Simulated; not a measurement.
# Magnetic state of FeO from several starts, part 2 of 2

Wanted: the moments of FeO and the energy of each order that was tried.

Plane-wave spin-polarised DFT; first run at PBEsol with U = 4.5 eV on Fe d; each input names its own settings.

So far, largest site moment (μB): step 2 (run 1 (ferro ++)) 3.42; step 3 (start 2: antiferro +−) 3.38.

In doubt: warnings of the run leave room for a lower electronic state (step 7), so energies may not be the lowest and differences between runs may mislead.

### 4. Run 3 (antiferro q=(1/2,1/2,1/2) +−+−)

Level of this step: PBEsol with U = 4.5 eV on Fe d; plane-wave spin-polarised DFT, collinear, default PAW files, self-consistent single point.

Wavevectors q are in fractions of the reciprocal vectors of the first cell as typed.

To compare like with like, the orbital state of the lowest run so far is carried over.

The cell is doubled to 8 atoms to hold this order.

The input, input.yaml:

```yaml
crystal:
  lattice:
    - [5.2563325066, -3.2042070028, 0.0]
    - [5.2563325066, 0.0, 0.0]
    - [1.2783367268, -1.6021035014, 5.080058609]
  atoms:
    - { symbol: Fe, position: [0.75, 0.5, 0.5], spin: 4.0 }
    - { symbol: Fe, position: [0.25, 0.5, 0.5], spin: -4.0 }
    - { symbol: Fe, position: [0.0, 0.0, 0.0], spin: 4.0 }
    - { symbol: Fe, position: [0.5, 0.0, 0.0], spin: -4.0 }
    - { symbol: O, position: [0.875, 0.75, 0.25] }
    - { symbol: O, position: [0.375, 0.75, 0.25] }
    - { symbol: O, position: [0.625, 0.25, 0.75] }
    - { symbol: O, position: [0.125, 0.25, 0.75] }
magnetization:
  spin_polarized: true
kpoints:
  mp_grid: { grid: [8, 8, 8] }
hamiltonian:
  xc: pbesol
  hubbard:
    occupation_matrices:
      a0_more:
        matrix:
          - [0.9975, -0.0004, 0.0, 0.0, 0.0]
          - [-0.0004, 0.9931, 0.0, -0.0032, 0.0]
          - [0.0, 0.0, 0.9962, 0.0, 0.0014]
          - [0.0, -0.0032, 0.0, 0.9957, 0.0]
          - [0.0, 0.0, 0.0014, 0.0, 0.9961]
      a0_less:
        matrix:
          - [0.3517, -0.2535, 0.0, 0.3678, 0.0]
          - [-0.2535, 0.3235, 0.0, -0.2563, 0.0]
          - [0.0, 0.0, 0.0634, 0.0, -0.0216]
          - [0.3678, -0.2563, 0.0, 0.495, 0.0]
          - [0.0, 0.0, -0.0216, 0.0, 0.0585]
      a1_more:
        matrix:
          - [0.9975, -0.0004, 0.0, 0.0, 0.0]
          - [-0.0004, 0.9931, 0.0, -0.0032, 0.0]
          - [0.0, 0.0, 0.9962, 0.0, 0.0014]
          - [0.0, -0.0032, 0.0, 0.9957, 0.0]
          - [0.0, 0.0, 0.0014, 0.0, 0.9961]
      a1_less:
        matrix:
          - [0.3517, -0.2535, 0.0, 0.3678, 0.0]
          - [-0.2535, 0.3235, 0.0, -0.2563, 0.0]
          - [0.0, 0.0, 0.0634, 0.0, -0.0216]
          - [0.3678, -0.2563, 0.0, 0.495, 0.0]
          - [0.0, 0.0, -0.0216, 0.0, 0.0585]
    sites:
      - { site: 0, l: d, u_eff: 4.5, starting_ns: [{ spin: up, occupation_matrix: a0_more }, { spin: down, occupation_matrix: a0_less }] }
      - { site: 1, l: d, u_eff: 4.5, starting_ns: [{ spin: up, occupation_matrix: a0_less }, { spin: down, occupation_matrix: a0_more }] }
      - { site: 2, l: d, u_eff: 4.5, starting_ns: [{ spin: up, occupation_matrix: a1_more }, { spin: down, occupation_matrix: a1_less }] }
      - { site: 3, l: d, u_eff: 4.5, starting_ns: [{ spin: up, occupation_matrix: a1_less }, { spin: down, occupation_matrix: a1_more }] }
scf:
  occupations: { method: fermi_dirac, width: 0.1 }
  lower_state_search: "off"
checkpoint:
  write: ground.run
  compress: false
  write_wavefunctions: false
  write_every: 100000
```

The run is started by

```bash
$ dft run input.yaml --threads 2 --pin off --max-ram 5120MiB --backend cpu --events-out ev --progress --plain --runs-dir out
```

Numbers of over 12 decimals in the logs are rounded to 6 here.

The log of the run:

```text
[...]
Crystal: 8 atoms, lattice volume = 85.560 Å³
Basis set: ecut = 420 eV, 1687 PW (Γ)
Bands: 63, of which v1, the nominal top of the filled ones, is band 44 counted from 1 (43 counted from 0)
Symmetry: 4 space group operations
[...]
k-points: 150 of 512
[...]
Starting moments: Σ|m| = 16 μB on 4 of 8 sites
[...]
Free energy (F): -20030.077909 eV
[...]
Internal energy: -20030.077867 eV  (E = F + TS)
E sigma→0 (E₀):  -20030.077888 eV
Entropy (-TS):   -0.000043 eV (-0.005 meV/atom)
Fermi energy:    12.765965 eV
[...]
--- Specified on-site occupations, and those of the state reported ---
  electrons in the specified blocks: 25.0828 specified, 25.0423 found
[...]
Occupation matrices written to <dir>
[key lines of the parts left out:]
SCF converged after 32 iterations
Magnetization: -0.0000 μB (44.0000 up, 44.0000 down)
```

Wall time 2.4 min (2 threads of Arm Neoverse V2, shared host); peak memory 1.4 GiB; 4.9 min of CPU time.

Site moment by atom:

```
atom  site moment (μB)
 Fe1              3.39
 Fe2             -3.39
 Fe3              3.39
 Fe4             -3.39
  O5             -0.02
  O6              0.02
  O7              0.00
  O8              0.00
```

The run ends antiferromagnetic, with moments up to 3.39 μB, 23.1 meV an atom below the first run in free energy.

### 5. Start 4: antiferro q=(0,1/2,1/2) +−−+

To compare like with like, the orbital state of the lowest run so far is carried over.

The cell is doubled to 8 atoms to hold this order.

This run holds the same structure in another cell (a 6.156 → 3.078 Å, b 5.256 → 6.156 Å, α 76.5 → 69.4°, β 69.4 → 87.3°, γ 31.4 → 62.7°).

input.yaml, as its differences from that of step 4:

```diff
@@ -2,14 +2,14 @@
   lattice:
-    - [5.2563325066, -3.2042070028, 0.0]
-    - [5.2563325066, 0.0, 0.0]
-    - [1.2783367268, -1.6021035014, 5.080058609]
+    - [2.6281662533, -1.6021035014, 0.0]
+    - [5.2563325066, 3.2042070028, 0.0]
+    - [1.2783367268, 1.6021035014, 5.080058609]
   atoms:
-    - { symbol: Fe, position: [0.75, 0.5, 0.5], spin: 4.0 }
-    - { symbol: Fe, position: [0.25, 0.5, 0.5], spin: -4.0 }
-    - { symbol: Fe, position: [0.0, 0.0, 0.0], spin: 4.0 }
-    - { symbol: Fe, position: [0.5, 0.0, 0.0], spin: -4.0 }
-    - { symbol: O, position: [0.875, 0.75, 0.25] }
-    - { symbol: O, position: [0.375, 0.75, 0.25] }
-    - { symbol: O, position: [0.625, 0.25, 0.75] }
-    - { symbol: O, position: [0.125, 0.25, 0.75] }
+    - { symbol: Fe, position: [0.5, 0.0, 0.5], spin: 4.0 }
+    - { symbol: Fe, position: [0.5, 0.5, 0.5], spin: -4.0 }
+    - { symbol: Fe, position: [0.0, 0.0, 0.0], spin: -4.0 }
+    - { symbol: Fe, position: [0.0, 0.5, 0.0], spin: 4.0 }
+    - { symbol: O, position: [0.75, 0.25, 0.25] }
+    - { symbol: O, position: [0.75, 0.75, 0.25] }
+    - { symbol: O, position: [0.25, 0.75, 0.75] }
+    - { symbol: O, position: [0.25, 0.25, 0.75] }
 magnetization:
@@ -53,4 +53,4 @@
       - { site: 1, l: d, u_eff: 4.5, starting_ns: [{ spin: up, occupation_matrix: a0_less }, { spin: down, occupation_matrix: a0_more }] }
-      - { site: 2, l: d, u_eff: 4.5, starting_ns: [{ spin: up, occupation_matrix: a1_more }, { spin: down, occupation_matrix: a1_less }] }
-      - { site: 3, l: d, u_eff: 4.5, starting_ns: [{ spin: up, occupation_matrix: a1_less }, { spin: down, occupation_matrix: a1_more }] }
+      - { site: 2, l: d, u_eff: 4.5, starting_ns: [{ spin: up, occupation_matrix: a1_less }, { spin: down, occupation_matrix: a1_more }] }
+      - { site: 3, l: d, u_eff: 4.5, starting_ns: [{ spin: up, occupation_matrix: a1_more }, { spin: down, occupation_matrix: a1_less }] }
 scf:
```

The log of the run:

```text
Warning: crystal.symmetry: narrowed to the stabiliser of the occupation matrices — unitary ops 8 → 4, anti-unitary 8 → 4; lowered by the specified shells (site 0, l: d), (site 1, l: d), (site 2, l: d), (site 3, l: d); largest admitted image defect 4.4e-16, smallest excluded 3.0e-2 — at a splitting's scale: the group the occupation matrices' own texture admits
[...]
SCF iter  38: F=—  HF=-20029.928728 eV  |F-HF|=—  |Δ(HF+E_count)|=   2.57e-6  Δρ=1.54e-5 (↑1.53e-5 ↓1.54e-5)  dr2=9.82e-8  dr2_m=9.14e-8  M=0.000 μB ∫|m|=15.552 μB  β_m=1.00  ethr=1.14e-10  ⟨swp⟩=1.5  Hψ=105198  notcnv=0
SCF iter  39: F=—  HF=-20029.928727 eV  |F-HF|=—  |Δ(HF+E_count)|=   1.35e-6  Δρ=1.37e-5 (↑1.37e-5 ↓1.35e-5)  dr2=7.95e-8  dr2_m=7.10e-8  M=0.000 μB ∫|m|=15.552 μB  β_m=1.00  ethr=1.12e-10  ⟨swp⟩=3.1  Hψ=80837  notcnv=0
Error: SIGTERM received: cancelled by the caller after 39 completed SCF iterations
```

The job ended after 4.8 min (2 threads; peak memory 2.2 GiB).

Residual by cycle:

cycle, log10 residual and a bar from the least value:
```
        1        1.3 ##############################
        4       -1.2 #####################
        8       -4.0 ###########
       11       -5.9 ####
       15       -6.2 ###
       18       -5.9 ####
       22       -5.6 #####
       25       -6.4 ###
       29       -6.5 ##
       32       -6.2 ###
       36       -6.9 #
       39       -7.1
```

The run was cut off at its time limit.

After 39 cycles the residual stands at 8.0e-8.

The program's message: “Error: SIGTERM received: cancelled by the caller after 39 completed SCF iterations”

### 6. Order 5, typed as antiferro q=(0,1/2,0) +−+−

The shells start from the occupation matrices of the lowest run so far, in the hope that the orders share one orbital state.

This order needs a doubled cell of 8 atoms.

This run holds the same structure in another cell (a 6.156 → 3.078 Å, b 5.256 → 6.156 Å, c 5.478 → 5.256 Å, α 76.5 → 102.7°, β 69.4 → 102.7°, γ 31.4 → 62.7°).

input.yaml, as its differences from that of step 5:

```diff
@@ -4,12 +4,12 @@
     - [5.2563325066, 3.2042070028, 0.0]
-    - [1.2783367268, 1.6021035014, 5.080058609]
+    - [-1.3498295265, 0.0, 5.080058609]
   atoms:
-    - { symbol: Fe, position: [0.5, 0.0, 0.5], spin: 4.0 }
-    - { symbol: Fe, position: [0.5, 0.5, 0.5], spin: -4.0 }
-    - { symbol: Fe, position: [0.0, 0.0, 0.0], spin: -4.0 }
-    - { symbol: Fe, position: [0.0, 0.5, 0.0], spin: 4.0 }
-    - { symbol: O, position: [0.75, 0.25, 0.25] }
-    - { symbol: O, position: [0.75, 0.75, 0.25] }
-    - { symbol: O, position: [0.25, 0.75, 0.75] }
-    - { symbol: O, position: [0.25, 0.25, 0.75] }
+    - { symbol: Fe, position: [0.5, 0.25, 0.5], spin: 4.0 }
+    - { symbol: Fe, position: [0.5, 0.75, 0.5], spin: -4.0 }
+    - { symbol: Fe, position: [0.0, 0.0, 0.0], spin: 4.0 }
+    - { symbol: Fe, position: [0.0, 0.5, 0.0], spin: -4.0 }
+    - { symbol: O, position: [0.75, 0.375, 0.25] }
+    - { symbol: O, position: [0.75, 0.875, 0.25] }
+    - { symbol: O, position: [0.25, 0.125, 0.75] }
+    - { symbol: O, position: [0.25, 0.625, 0.75] }
 magnetization:
@@ -17,3 +17,3 @@
 kpoints:
-  mp_grid: { grid: [8, 8, 8] }
+  mp_grid: { grid: [8, 4, 6] }
 hamiltonian:
@@ -53,4 +53,4 @@
       - { site: 1, l: d, u_eff: 4.5, starting_ns: [{ spin: up, occupation_matrix: a0_less }, { spin: down, occupation_matrix: a0_more }] }
-      - { site: 2, l: d, u_eff: 4.5, starting_ns: [{ spin: up, occupation_matrix: a1_less }, { spin: down, occupation_matrix: a1_more }] }
-      - { site: 3, l: d, u_eff: 4.5, starting_ns: [{ spin: up, occupation_matrix: a1_more }, { spin: down, occupation_matrix: a1_less }] }
+      - { site: 2, l: d, u_eff: 4.5, starting_ns: [{ spin: up, occupation_matrix: a1_more }, { spin: down, occupation_matrix: a1_less }] }
+      - { site: 3, l: d, u_eff: 4.5, starting_ns: [{ spin: up, occupation_matrix: a1_less }, { spin: down, occupation_matrix: a1_more }] }
 scf:
```

The log of the run:

```text
Fe: projections on atomic orbitals take those of the free atom [Ne] 3s2 3p6 3d6 4s2, of charge +0.00 (hamiltonian.pseudopotentials.projection_atoms); the dataset's partial waves leave at most 1.1e-6 of an orbital's norm unspanned inside its sphere
O: projections on atomic orbitals take those of the free atom [He] 2s2 2p4, of charge +0.00 (hamiltonian.pseudopotentials.projection_atoms); the dataset's partial waves leave at most 1.9e-8 of an orbital's norm unspanned inside its sphere
Engine: dft, aarch64-unknown-linux-gnu
Pseudopotentials: kind: paw
[...]
iteration 38: the SCF's residuals had fallen too slowly under its mixing. It goes on by minimising its free energy, and can end on another state than longer mixing would; under `scf.algorithm: density_mixing` no SCF does so, but by `scf.convergence.dm_fallback`
SCF iter  39: F=—  HF=-20030.053411 eV  |F-HF|=—  |Δ(HF+E_count)|=   1.44e-5  Δρ=2.45e-5 (↑2.45e-5 ↓2.45e-5)  dr2=4.81e-7  dr2_m=1.53e-7  M=-0.000 μB ∫|m|=15.260 μB  ethr=6.01e-11  ⟨swp⟩=6.2  Hψ=83437  notcnv=0
SCF iter  40: F=—  HF=-20030.053536 eV  |F-HF|=—  |Δ(HF+E_count)|=   1.25e-4  Δρ=3.30e-5 (↑3.14e-5 ↓3.30e-5)  dr2=1.24e-6  dr2_m=1.64e-7  M=0.000 μB ∫|m|=15.259 μB  ethr=6.01e-11  ⟨swp⟩=4.2  Hψ=59998  notcnv=0
```

Wall time 4.9 min (2 threads); peak memory 3.1 GiB.

Residual by cycle:

cycle, log10 residual and a bar from the least value:
```
        1        1.3 ##############################
        5       -1.6 ####################
        8       -3.8 ############
       12       -6.2 ####
       15       -6.7 ##
       19       -6.9 #
       22       -6.5 ###
       26       -6.7 ##
       29       -7.1 #
       33       -7.3 
       36       -7.3 
       40       -5.9 #####
```

The run was cut off at its time limit.

After 40 cycles the residual stands at 1.2e-6.

### 7. Order 6, typed as ferro ++

A self-consistent run from these starting moments shows which magnetic state they lead to.

An open shell under U can end in several orbital states, so this order is run again from the occupation matrices of the lowest run so far.

The input, input.yaml:

```yaml
crystal:
  lattice:
    - [2.6281662533, -1.6021035014, 0.0]
    - [2.6281662533, 1.6021035014, 0.0]
    - [-1.3498295265, 0.0, 5.080058609]
  atoms:
    - { symbol: Fe, position: [0.5, 0.5, 0.5], spin: 4.0 }
    - { symbol: Fe, position: [0.0, 0.0, 0.0], spin: 4.0 }
    - { symbol: O, position: [0.75, 0.75, 0.25] }
    - { symbol: O, position: [0.25, 0.25, 0.75] }
magnetization:
  spin_polarized: true
kpoints:
  mp_grid: { grid: [8, 8, 6] }
hamiltonian:
  xc: pbesol
  hubbard:
    occupation_matrices:
      a0_more:
        matrix:
          - [0.9975, -0.0004, 0.0, 0.0, 0.0]
          - [-0.0004, 0.9931, 0.0, -0.0032, 0.0]
          - [0.0, 0.0, 0.9962, 0.0, 0.0014]
          - [0.0, -0.0032, 0.0, 0.9957, 0.0]
          - [0.0, 0.0, 0.0014, 0.0, 0.9961]
      a0_less:
        matrix:
          - [0.3517, -0.2535, 0.0, 0.3678, 0.0]
          - [-0.2535, 0.3235, 0.0, -0.2563, 0.0]
          - [0.0, 0.0, 0.0634, 0.0, -0.0216]
          - [0.3678, -0.2563, 0.0, 0.495, 0.0]
          - [0.0, 0.0, -0.0216, 0.0, 0.0585]
      a1_more:
        matrix:
          - [0.9975, -0.0004, 0.0, 0.0, 0.0]
          - [-0.0004, 0.9931, 0.0, -0.0032, 0.0]
          - [0.0, 0.0, 0.9962, 0.0, 0.0014]
          - [0.0, -0.0032, 0.0, 0.9957, 0.0]
          - [0.0, 0.0, 0.0014, 0.0, 0.9961]
      a1_less:
        matrix:
          - [0.3517, -0.2535, 0.0, 0.3678, 0.0]
          - [-0.2535, 0.3235, 0.0, -0.2563, 0.0]
          - [0.0, 0.0, 0.0634, 0.0, -0.0216]
          - [0.3678, -0.2563, 0.0, 0.495, 0.0]
          - [0.0, 0.0, -0.0216, 0.0, 0.0585]
    sites:
      - { site: 0, l: d, u_eff: 4.5, starting_ns: [{ spin: up, occupation_matrix: a0_more }, { spin: down, occupation_matrix: a0_less }] }
      - { site: 1, l: d, u_eff: 4.5, starting_ns: [{ spin: up, occupation_matrix: a1_more }, { spin: down, occupation_matrix: a1_less }] }
scf:
  occupations: { method: fermi_dirac, width: 0.1 }
  lower_state_search: "off"
checkpoint:
  write: ground.run
  compress: false
  write_wavefunctions: false
  write_every: 100000
```

The log of the run:

```text
[...]
Crystal: 4 atoms, lattice volume = 42.780 Å³
Basis set: ecut = 420 eV, 837 PW (Γ)
Bands: 32, of which v1, the nominal top of the filled ones, is band 22 counted from 1 (21 counted from 0)
Symmetry: 8 space group operations
[...]
k-points: 114 of 384
[...]
Starting moments: Σ|m| = 8 μB on 2 of 4 sites
[...]
Free energy (F): -10014.937941 eV
[...]
Internal energy: -10014.937640 eV  (E = F + TS)
E sigma→0 (E₀):  -10014.937791 eV
Entropy (-TS):   -0.000301 eV (-0.075 meV/atom)
Fermi energy:    12.754511 eV
[...]
--- Specified on-site occupations, and those of the state reported ---
  electrons in the specified blocks: 12.5414 specified, 12.5050 found
[...]
Occupation matrices written to <dir>
[key lines of the parts left out:]
SCF converged after 23 iterations
Magnetization: 8.0000 μB (26.0000 up, 18.0000 down)
```

The job ended after 16 s (2 threads; peak memory 0.5 GiB; 31 s of CPU time).

The run ends ferromagnetic, with moments up to 3.42 μB, 2.11 meV an atom above the first run in free energy.

It lies 2.11 meV an atom above the earlier run of this order.

### 8. Ranking

Lowest of the starts tried; no proof of the ground state. Ranking, by row:

| typed order | final state | order kept | energy over the lowest (meV an atom) | energy (meV a magnetic atom) | largest moment (μB) | net moment (μB a cell) | atoms |
| --- | --- | --- | --- | --- | --- | --- | --- |
| antiferro +- | antiferromagnetic | yes | 0 | 0 | 3.381 | 0 | 4 |
| antiferro q=(1/2,1/2,1/2) +-+- | antiferromagnetic | yes | 9.627 | 19.25 | 3.395 | 0 | 8 |
| ferro ++ | ferromagnetic | yes | 32.77 | 65.55 | 3.425 | 8 | 4 |

### 9. Against a Heisenberg model

Couplings from a run on the lowest state (constrained moments), the nearest shells, then any above a tenth of the largest J:

```csv
pair,distance (Å),mean J (meV),range within the shell (meV)
Fe–Fe,3.08,-1.77,0.18
Fe–Fe,3.20,-0.0386,0.21
Fe–Fe,4.17,-4.74,0
Fe–Fe,4.53,-3.74,0
Fe–Fe,5.26,-0.0204,0.0083
Fe–Fe,5.48,-0.00718,0
Fe–Fe,6.16,-0.0888,0.0078
Fe–Fe,6.41,-0.108,0
```

With E = −Σ J e·e over ordered pairs, summed pair by pair out to 9.97 Å, the orders cost (meV a magnetic atom):

```
                   typed order  self-consistent  from the couplings
                  antiferro +-              0.0                 0.0
antiferro q=(1/2,1/2,1/2) +-+-             19.3                18.6
                      ferro ++             65.5                66.0
```

### 10. What came out

* lowest state found: antiferromagnetic (typed antiferro +−)
* largest site moment in that state: 3.38 μB
* net moment a cell in that state: 0 μB
* next state: antiferromagnetic, 19.3 meV a magnetic atom higher

Of the runs that finished, the antiferromagnetic state from the start «antiferro +−» lies lowest, with moments up to 3.38 μB, 19 meV a magnetic atom below the next, another antiferromagnetic state. The moments on Fe change by no more than 2 % between the orders, so they keep their size. The couplings rank the orders as the self-consistent runs do; the largest miss is 0.664 meV, on an order at 19.3 meV. Not in the ranking, since the run did not finish: «antiferro q=(0,1/2,1/2) +−−+» and «antiferro q=(0,1/2,0) +−+−».

**Limits.** The k meshes of the cells are not all equivalent, which blurs small differences. Only 3 distinct collinear end states were compared; further patterns, canted and longer-period orders are not in the ranking. The cell is a computed entry of a database, at its computed volume; whether it is the phase that this substance takes at low temperature was not checked, so the results belong to this structure alone. The program's own search for lower states was off in the run that this rests on.

[Logs and program files are shortened in this print: banners, set-up blocks, solver, clock and traceback lines can be left out without a mark of their own.]

[Logs are printed without paths, hosts, clocks, repeated set-up lines and the standing remarks that a program may print on its own settings, such as how far it seeks lower states.]

[Hosts, paths, dates, database ids (printed as entryN), source tags and the programs' standing remarks are cut or masked in the printed files.]

[Where a cell is said to come from a database of computed structures, the database is the Materials Project.]
